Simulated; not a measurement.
# C (Fd-3m): Na_C, q = +1, part 2 of 2

Aim: the structure, spin and electronic states of Na_C in C (Fd-3m) with charge +1. The model is a cell of 128 host atoms with 1 C taken out and 1 Na put in.

Plane-wave PAW DFT, PBEsol; relaxation and single points of a defect supercell at fixed charge in a uniform background.

So far: The structure; Relaxation, PBEsol.

### 3. Single point on the relaxed structure

Level of this step: plane-wave PAW DFT, PBEsol; single point of a charged defect supercell on the structure relaxed with PBEsol; PAW set soft_1.

The relaxed structure is kept and the sampling changed to a 2×2×2 shifted mesh. This run also reports how far each state near the gap is spread, and the spin density at the nuclei.

The sampling is now a 2×2×2 shifted mesh.

The input, qp1_M2.point/input.yaml:

```yaml
crystal:
  checkpoint: "../qp1_M2.relax.run"
  host: checkpoint
total_charge: 1
basis:
  ecutwfc: 420
  xc_grid: 2
hamiltonian:
  xc: pbesol
  pseudopotentials: { kind: paw, paw: { folder: soft_1 }, xc_functional: pbe }
kpoints:
  mp_grid: { grid: [2, 2, 2], shift: [0.5, 0.5, 0.5] }
magnetization:
  spin_polarized: true
  initial_magnetization: 2
  spin_locking: { lock_magnetization: hard }
scf:
  occupations: { method: fermi_dirac, width: 0.01 }
  max_iter: 100
output:
  forces: true
  eigenvalues: true
  charged_corrections:
    epsilon: 5.87
    static_epsilon: 5.87
    defect_position: [0.5, 0.5, 0.5]
  eigenstates: { localisation: true }
  populations: true
  efg: {}
  band_densities: [{ bands: [v1, v1] }, { bands: [c1, c1] }]
  write_density: true
  write_potential: true
  volumetric_format: npy
checkpoint:
  read: "../qp1_M2.relax.run"
  write: "../qp1_M2.point.run"
  compress: false
  write_wavefunctions: false
  write_every: 100000
```

The run is started by

```sh
$ dft run input.yaml --threads 4 --pin off --max-ram 15073MiB --backend cpu --events-out ev --progress --plain --runs-dir out
```

Numbers of over 12 decimals in the logs are rounded to 6 here.

Output:

```text
[...]
crystal.checkpoint: the structure is that of <dir>, a `relax` run, at its step 8: its result, under pbesol at a charge of 1 e; 128 atoms read, 0 with a starting moment; crystal.structure_sha256 for this input is
[...]
Crystal: 128 atoms, lattice volume = 718.100 Å³
Basis set: ecut = 420 eV, 14163 PW (Γ), exchange–correlation on 144×144×144 points (8 copies of the dense FFT grid, shifted against one another)
Bands: 387, of which v1, the nominal top of the filled ones, is band 258 counted from 1 (257 counted from 0)
Symmetry: 1 space group operations
[...]
k-points: 4 of 8 (time reversal used)
[...]
Stability of the state it starts from, as read at its close in the collinear treatment: not read negative (Ritz values of 1 − χ₀K, real part plus size of imaginary part, from 0.42 to 0.70, by its mixing steps under no symmetry); [...]
Starting moments: Σ|m| = 2 μB on 128 of 128 sites; this step starts from the density that it was given
[...]
iter 1 solved again at ethr=5.05e-5 eV; its pass at ethr=3.10e-3 eV (dr2=2.61e-1 eV) is discarded
SCF iter   1: F=—  HF=-32804.084407 eV  |F-HF|=—  |Δ(HF+E_count)|=         —  Δρ=2.93e-3 (↑2.93e-3 ↓1.78e-3)  dr2=2.58e-1  dr2_m=5.08e-3  M=2.000 μB ∫|m|=2.453 μB  β_m=0.30  ethr=5.05e-5  ⟨swp⟩=6.9  Hψ=19463  notcnv=0  defer=3
[...]
spin=Collinear: Kerker preconditioning applied to the charge; magnetization (m = ρ↑ − ρ↓) channel mixes plain (no charge-response kernel on spin).
SCF iter   2: F=—  HF=-32804.070058 eV  |F-HF|=—  |Δ(HF+E_count)|=   1.43e-2  Δρ=1.67e-3 (↑1.67e-3 ↓1.05e-3)  dr2=3.09e-2  dr2_m=6.12e-3  M=2.000 μB ∫|m|=2.536 μB  β_m=0.32  ethr=5.01e-5  ⟨swp⟩=2.5  Hψ=3480  notcnv=0  defer=9
[...]
SCF iter  13: F=-32804.070760 eV  HF=-32804.070760 eV  |F-HF|=2.26e-8  |Δ(HF+E_count)|=   2.41e-8  Δρ=9.57e-7 (↑7.31e-7 ↓9.57e-7)  dr2=2.89e-8  dr2_m=9.73e-10  M=2.000 μB ∫|m|=2.480 μB  ethr=1.78e-11  ⟨swp⟩=6.0  Hψ=16279  notcnv=0
SCF 1 converged in 13 iterations: F = -32804.070760 eV  dr2 = 2.89e-8
[...]
SCF converged after 13 iterations
[...]
Magnetization: 2.0000 μB (259.0000 up, 257.0000 down)
Absolute magnetization: 2.4856 μB (∫|ρ↑−ρ↓|, with the PAW one-centre terms)
[...]
Per-site moments (μB) at R_I (Å): [(-0.000119303, 0.634141), (0.000830536, 0.633898), (-6.042574159171393e-5, 0.633606), [... 125 left out ...]
Free energy (F): -32804.070760 eV
[...]
Internal energy: -32804.070058 eV  (E = F + TS)
E sigma→0 (E₀):  -32804.070409 eV
Entropy (-TS):   -0.000702 eV (-0.005 meV/atom)
Fermi energy:    14.517009 (↑ 14.604144, ↓ 14.094043) eV
[...]
--- Forces (eV/Å), atoms counted from 1 ---
  atom   1  C      0.03695843     0.02868617     0.03005740
  atom   2  C     -0.02961115    -0.03362290    -0.03573440
  [... 51 atoms left out ...]
  atom  54  C     -0.19753999     0.05572549     0.06065393
  atom  55  C      0.19430626    -0.11585818    -0.13853932
  [... 5 atoms left out ...]
  atom  61  C      0.17985932    -0.12566868    -0.09818213
  [... 16 atoms left out ...]
  atom  78  C      0.05969314    -0.08848623    -0.00785848
  [... 5 atoms left out ...]
  atom  84  C      0.06765326    -0.00137557    -0.09654003
  atom  85  Na    -0.01226605     0.04994990     0.05054746
  atom  86  C     -0.04860550    -0.05445028    -0.05525262
  [... 22 atoms left out ...]
  atom 109  C     -0.03943244     0.07572770    -0.04379882
  [... 5 atoms left out ...]
  atom 115  C     -0.04932575    -0.05201921     0.08643830
  [... 1 atom left out ...]
  atom 117  C     -0.07155708    -0.07405489    -0.07295681
  [... 11 atoms left out ...]
  max |Σ_I F_I| component: 9.89e-5 eV/Å
--- PAW observables at the nuclei: V_zz in 10²¹ V/m², potentials from the cell's mean, atoms counted from 1 ---
  [... 106 lines on atoms farther from the defect left out ...]
  atom  54  C  V_zz =    +0.967982   η = 0.0384   by run symmetry: allowed
            electrostatic potential = -419.632245 V   contact ρ = 861.206773 e/Å³   contact ρ_s (e/Å³): all electrons -0.029958, valence -0.104231
  atom  55  C  V_zz =    +0.534343   η = 0.0333   by run symmetry: allowed
[...]
atom  61  C  V_zz =    +0.525944   η = 0.0278   by run symmetry: allowed
[...]
atom  78  C  V_zz =    -0.993081   η = 0.0285   by run symmetry: allowed
[...]
atom  84  C  V_zz =    -0.978260   η = 0.0270   by run symmetry: allowed
[...]
atom  85  Na V_zz =    +1.870868   η = 0.1795   by run symmetry: allowed
[...]
atom  86  C  V_zz =    -0.902963   η = 0.0449   by run symmetry: allowed
[...]
atom 109  C  V_zz =    +0.379772   η = 0.5820   by run symmetry: allowed
[...]
atom 115  C  V_zz =    +0.385007   η = 0.5624   by run symmetry: allowed
[...]
atom 117  C  V_zz =    +0.350177   η = 0.5738   by run symmetry: allowed
[...]
--- Charged-cell corrections in eV (Makov–Payne, q = +1.000 e, ε = 5.870) ---
[...]
E_corr1          = +0.395605  (monopole, q²α_M/2εL)
[...]
--- Band table (eV; the first three rows and the last of 8) ---
[...]
[... further k-points left out ...]
--- Löwdin populations: 128 sites ---
  site symbol       q [e]    m [muB]
     0      C      3.9823    -0.0003
     1      C      3.9814     0.0014
  [... 51 atoms left out ...]
    53      C      4.0784    -0.0971
    54      C      3.9868     0.0023
  [... 5 atoms left out ...]
    60      C      3.9870     0.0023
  [... 16 atoms left out ...]
    77      C      4.1347     0.5613
  [... 5 atoms left out ...]
    83      C      4.1338     0.5598
    84     Na      8.2012     0.0115
    85      C      4.1355     0.5092
  [... 22 atoms left out ...]
   108      C      3.9855    -0.0158
  [... 5 atoms left out ...]
   114      C      3.9856    -0.0158
  [... 1 atom left out ...]
   116      C      3.9845    -0.0139
  [... 11 atoms left out ...]
  spilling = 0.003288 (of n_electrons = 516.000000)
--- Band densities, each state counted as filled ---
  window                                       electrons  max residual (eV)  cut levels
  bands: [v1, v1]                    1.000000 + 1.000000             1.7e-4           0
  bands: [c1, c1]                    1.000000 + 1.000000             1.3e-4           0
```

It took 6 min on 4 threads of Arm Neoverse V2, shared host; peak memory 5.4 GiB.

Reading the cycles: dr2 is the Hartree energy of the density residual (eV), the measure of convergence; HF is the Harris–Foulkes estimate of the energy, which meets the free energy F at convergence.

Under PBEsol at a 2×2×2 shifted mesh the largest force component on this structure is 0.23 eV/Å, so it isn't at rest in these settings.

States next to the filling edge at the first k-point, on the run's own zero (eigenstates.tsv). The participation number counts the atoms that a state is spread over, of 128; bands count from 0.

| spin | band | energy (eV) | occupation | participation | largest share on | share |
| --- | --- | --- | --- | --- | --- | --- |
| down | 251 | 12.234 | 1.00 | 116.3 | C2 | 0.01 |
| down | 252 | 12.246 | 1.00 | 114.8 | C34 | 0.02 |
| down | 253 | 12.689 | 1.00 | 110.1 | C1 | 0.01 |
| down | 254 | 13.102 | 1.00 | 41.7 | C54 | 0.13 |
| down | 255 | 13.166 | 1.00 | 113.6 | C1 | 0.01 |
| down | 256 | 13.281 | 1.00 | 30.8 | C84 | 0.09 |
| down | 257 | 14.951 | 0.00 | 10.3 | C54 | 0.24 |
| down | 258 | 15.313 | 0.00 | 10.3 | C86 | 0.25 |
| down | 259 | 15.550 | 0.00 | 7.6 | C78 | 0.25 |
| down | 260 | 18.092 | 0.00 | 108.9 | C53 | 0.02 |
| down | 261 | 18.097 | 0.00 | 118.0 | C53 | 0.01 |
| up | 253 | 12.646 | 1.00 | 66.4 | C86 | 0.08 |
| up | 254 | 12.663 | 1.00 | 27.7 | C78 | 0.10 |
| up | 255 | 13.102 | 1.00 | 104.5 | C78 | 0.02 |
| up | 256 | 13.136 | 1.00 | 104.5 | C54 | 0.03 |
| up | 257 | 14.342 | 1.00 | 7.0 | C86 | 0.35 |
| up | 258 | 14.568 | 0.97 | 9.1 | C78 | 0.22 |
| up | 259 | 14.821 | 0.00 | 7.2 | C54 | 0.35 |
| up | 260 | 18.076 | 0.00 | 110.3 | C53 | 0.02 |
| up | 261 | 18.085 | 0.00 | 117.7 | C76 | 0.01 |
| up | 262 | 18.110 | 0.00 | 113.5 | C128 | 0.02 |
| up | 263 | 18.152 | 0.00 | 115.1 | C55 | 0.01 |

Under PBEsol at the first k-point of a 2×2×2 shifted mesh, the highest filled state is spin up, spread over 9 of 128 atoms, and the lowest empty one, 0.25 eV above it, is spin up, spread over 7 of 128 atoms.

Valence electrons by atom (Löwdin), nearest atoms first, with the excess over far atoms of the same element, which can also hold differences between inequivalent host sites (the log counts sites from 0):

| atom | distance from the centre (Å) | electrons | excess |
| --- | --- | --- | --- |
| Na85 | 0.03 | 8.201 | - |
| C86 | 1.90 | 4.136 | 0.154 |
| C78 | 1.90 | 4.135 | 0.153 |
| C84 | 1.90 | 4.134 | 0.152 |
| C54 | 1.93 | 4.078 | 0.096 |
| C55 | 2.53 | 3.987 | 0.005 |
| C109 | 2.53 | 3.986 | 0.004 |
| C61 | 2.53 | 3.987 | 0.005 |

The largest moments in the atoms' spheres: C78 0.24, C84 0.24, C86 0.22, Na85 0.05, C54 -0.04, C72 0.02 μB.

Isotropic hyperfine couplings from the contact spin densities (Fermi contact term with core polarisation, no dipolar part), the largest:

| atom | isotope | distance from the centre (Å) | contact spin density (e/Å³) | A (MHz) |
| --- | --- | --- | --- | --- |
| Na85 | 23Na | 0.03 | 0.258 | 22.6 |
| C78 | 13C | 1.90 | 0.257 | 21.4 |
| C84 | 13C | 1.90 | 0.255 | 21.2 |
| C86 | 13C | 1.90 | 0.243 | 20.3 |
| C114 | 13C | 3.90 | 0.214 | 17.9 |
| C102 | 13C | 3.90 | 0.214 | 17.8 |
| C72 | 13C | 3.91 | 0.202 | 16.8 |
| C90 | 13C | 3.91 | 0.202 | 16.8 |
| C70 | 13C | 3.90 | 0.200 | 16.7 |
| C82 | 13C | 3.91 | 0.200 | 16.7 |

Spin density in the ac plane at fractional y = 0.500, through the centre, with atoms of C and Na within 0.45 Å of it.

Values in e/Å³, 13 rows by 16 columns, each cell a mean:
```
 0.00  0.00  0.00  0.00  0.00  0.00  0.00  0.01  0.01  0.01  0.00  0.00  0.00  0.00  0.00  0.00
 0.00  0.00  0.00  0.00  0.00  0.00  0.00  0.00  0.01  0.01  0.00  0.00  0.00  0.00  0.00  0.00
 0.00  0.00 -0.01  0.00  0.00  0.00  0.01  0.00  0.02  0.02  0.00  0.00  0.00  0.00  0.00  0.00
 0.00  0.00  0.00  0.00  0.00  0.00  0.00  0.00 -0.01  0.00  0.00  0.00  0.00  0.00  0.00  0.00
 0.00  0.00  0.00  0.00  0.00  0.00  0.00  0.01  0.03  0.02  0.02  0.00  0.00  0.00  0.00  0.00
 0.00  0.00 -0.01  0.00  0.00 -0.02 -0.01  0.01  0.05  0.12  0.02 -0.01  0.01  0.02  0.00  0.00
 0.00  0.00  0.00  0.00  0.00  0.00 -0.01  0.03  0.06  0.02  0.02 -0.01  0.00  0.01  0.00  0.00
 0.00  0.00  0.00  0.00  0.00  0.00  0.00  0.01  0.04  0.03  0.01  0.00  0.00  0.00  0.00  0.00
 0.00  0.00  0.00  0.00  0.00  0.00  0.00  0.00  0.05  0.13  0.03  0.00  0.01  0.01  0.00  0.00
 0.00  0.00  0.00  0.00  0.00  0.00  0.00  0.00 -0.01  0.01  0.01 -0.01  0.00  0.00  0.00  0.00
 0.00  0.00  0.00  0.00  0.00  0.00  0.00  0.01  0.02  0.00  0.01  0.00  0.01  0.01  0.00  0.00
 0.00  0.00  0.00  0.00  0.00  0.00  0.00  0.00  0.02  0.02  0.00  0.00  0.01  0.03  0.00  0.00
 0.00  0.00  0.00  0.00  0.00  0.00  0.00  0.01  0.01  0.01  0.00  0.00  0.00  0.00  0.00  0.01
```
Columns run along a (10.1 Å), rows up along c (10.1 Å). Atoms in or near the plane, at fractional coordinates: C at (0.00, 0.00), C at (0.00, 0.25), C at (0.00, 0.50), C at (0.00, 0.75), C at (0.25, 0.00), C at (0.25, 0.25), C at (0.25, 0.50), C at (0.25, 0.75), C at (0.50, 0.00), C at (0.50, 0.25), Na at (0.50, 0.50), C at (0.50, 0.75), C at (0.75, 0.00), C at (0.75, 0.25) and more.

Valence density in the ac plane at fractional y = 0.500, through the centre, with atoms of C and Na within 0.45 Å of it. It is the smooth field of the valence electrons, not physical close to the nuclei.

Ten steps, logarithmic in the rise over the least value, from '_' (0 e/Å³) to '@' (16 e/Å³), each cell a mean:
```
++==--::..--==++==--::..--==++==--::..--==++==--::..--==
====--::__..::====--..__..::====--..__..::====--::__..::
--====::......--====::....::--====::....::--====::....::
--====----------======--------======--------======------
========================================================
++==------==++++==------==++++==------==++++==------==++
++==--::..--==++==--::..::==++++--::..--==++==--::..--==
====--..__..--====--..____::======::....::====--::__..::
--====::....::--==--..______::--==--::....--====::....::
--====--------====--::..::::..::--==--------======------
==================--::::**##**--::--====================
++==------==++++==--::..**@@@@##::::--==++++++==----==++
++==--::..--==++==--..__--##@@%%--__..::==++++--::::--==
====--::__..::====--..____::++++::____..::====--::__..::
--====::......--====::..____..::....____..--====::......
--======--::----======--::::::------::::::--======--::--
========================================================
++==------==++++==------==++++++==--====++++==------==++
++==--::..--==++==--::..--==++++==::::--==++++--::..--==
====--::__..::====--..__..--====--::....::====--::__..::
--====::......--====::....::--====::......--====::......
--======--::----======--------====----::----======--::--
========================================================
++==------==++++==------==++++====----==++++==------==++
```
Columns run along a (10.1 Å), rows up along c (10.1 Å). Atoms in or near the plane, at fractional coordinates: C at (0.00, 0.00), C at (0.00, 0.25), C at (0.00, 0.50), C at (0.00, 0.75), C at (0.25, 0.00), C at (0.25, 0.25), C at (0.25, 0.50), C at (0.25, 0.75), C at (0.50, 0.00), C at (0.50, 0.25), Na at (0.50, 0.50), C at (0.50, 0.75), C at (0.75, 0.00), C at (0.75, 0.25) and more.

Electrostatic potential energy in the ac plane at fractional y = 0.500, through the centre, with atoms of C and Na within 0.45 Å of it. With pseudopotentials it is smooth inside the atoms' cores, unlike the true potential.

Ten even steps from '0' (-48 eV) to '9' (14 eV), each cell a mean:
```
1279984127998412799841279984
7689999768999976899997689999
8779999877999987799998779999
8657988865798886468888657988
5766853576686347668635766853
0488850048886103888510488850
1379984137998412799841279984
7689998668999976899997689999
8789999779999998789999779999
8657988778998899778888656888
5766853578984248988634766763
0488850048993003899610388850
1279984137997201799841279984
6689998768999866899997689999
8779999877999999999999779999
8657998865799999899998657998
5766863576686458778645766863
0488850048885104778510488850
1279984127998412799841279984
6689998768999866899986689999
8779999877999987899999789999
8657988865798886579988657988
5766863576685357568635766763
0488850048885004888500488850
```
Columns run along a (10.1 Å; values clipped at the 3rd and 97th percentile), rows up along c (10.1 Å). Atoms in or near the plane, at fractional coordinates: C at (0.00, 0.00), C at (0.00, 0.25), C at (0.00, 0.50), C at (0.00, 0.75), C at (0.25, 0.00), C at (0.25, 0.25), C at (0.25, 0.50), C at (0.25, 0.75), C at (0.50, 0.00), C at (0.50, 0.25), Na at (0.50, 0.50), C at (0.50, 0.75), C at (0.75, 0.00), C at (0.75, 0.25) and more.

From the caveats of place-levels on the PBEsol run of this state at a 2×2×2 shifted mesh, each cut to its opening words:

- charge +1 (2 μB): it parts from the run at its places by a charge that spreads by about 1.5 Å along one vector (1.4 Å or more is wide), by its potential at epsilon 5.87, taken [...]
- charge +1 (2 μB): its moments are held at its close (magnetization.spin_locking), by a field of 0.069 eV a Bohr magneton, and its energy and levels are of the state that this [...]

### 4. Outcome

| Property | Result |
| --- | --- |
| charge | +1 |
| total moment | 2.00 μB, locked in the input |
| energy gained in the first finished relaxation of this state as set up | 21.00 eV, from the randomly displaced start |
| largest displacement from the ideal sites | 0.38 Å |
| neighbours of Na85 | C 1.90, C 1.91, C 1.91, C 1.91, C 2.51, C 2.51, C 2.51, C 2.53, C 2.54, C 2.54, C 2.54, C 2.55, C 2.55, C 2.56 Å |
| correction by place-levels, image charge and alignment (PBEsol) | 0.36 eV |
| move of Na85 off its site | 0.03 Å |
| highest filled state at the first k-point | spin up, spread over 9 of 128 atoms |
| lowest empty state at the first k-point | 0.25 eV above it, spin up, spread over 7 of 128 atoms |

**Reading.** At charge +1 the cell relaxes by 21.00 eV from its start (a figure that depends in part on that start) in its first finished relaxation; after the last one (PBEsol) atoms stand up to 0.38 Å from the ideal sites; at the first k-point the highest filled state is spread over 9 of 128 atoms and the lowest empty one lies 0.25 eV above it. place-levels (PBEsol) holds charge +1 at 0 μB (lowest) and 2 μB (0.00 eV over the lowest), and puts (+1/0) at 0.81 eV above the valence top, with a gap of 4.02 eV. The energy fell by 21.002 eV from the randomly displaced start; against the sites as typed, C54 ends farthest off, by 0.38 Å, once the mean shift is taken out. Limits: PBEsol makes the gap too small and tends to spread out bound carriers; force components of up to 0.23 eV/Å remain in a run at the final settings.

[Logs are printed without paths, hosts, clocks, repeated set-up lines and the standing remarks that a program may print on its own settings, such as how far it seeks lower states.]

[Hosts, paths, dates, database ids (printed as entryN), source tags and the programs' standing remarks are cut or masked in the printed files.]

[A defect's name tells the site on which it was built; relaxed atoms can leave that site.]

[For some hosts the program warned that the k-mesh of the response run may be too coarse for force constants and the static dielectric constant; such warnings are not shown here.]
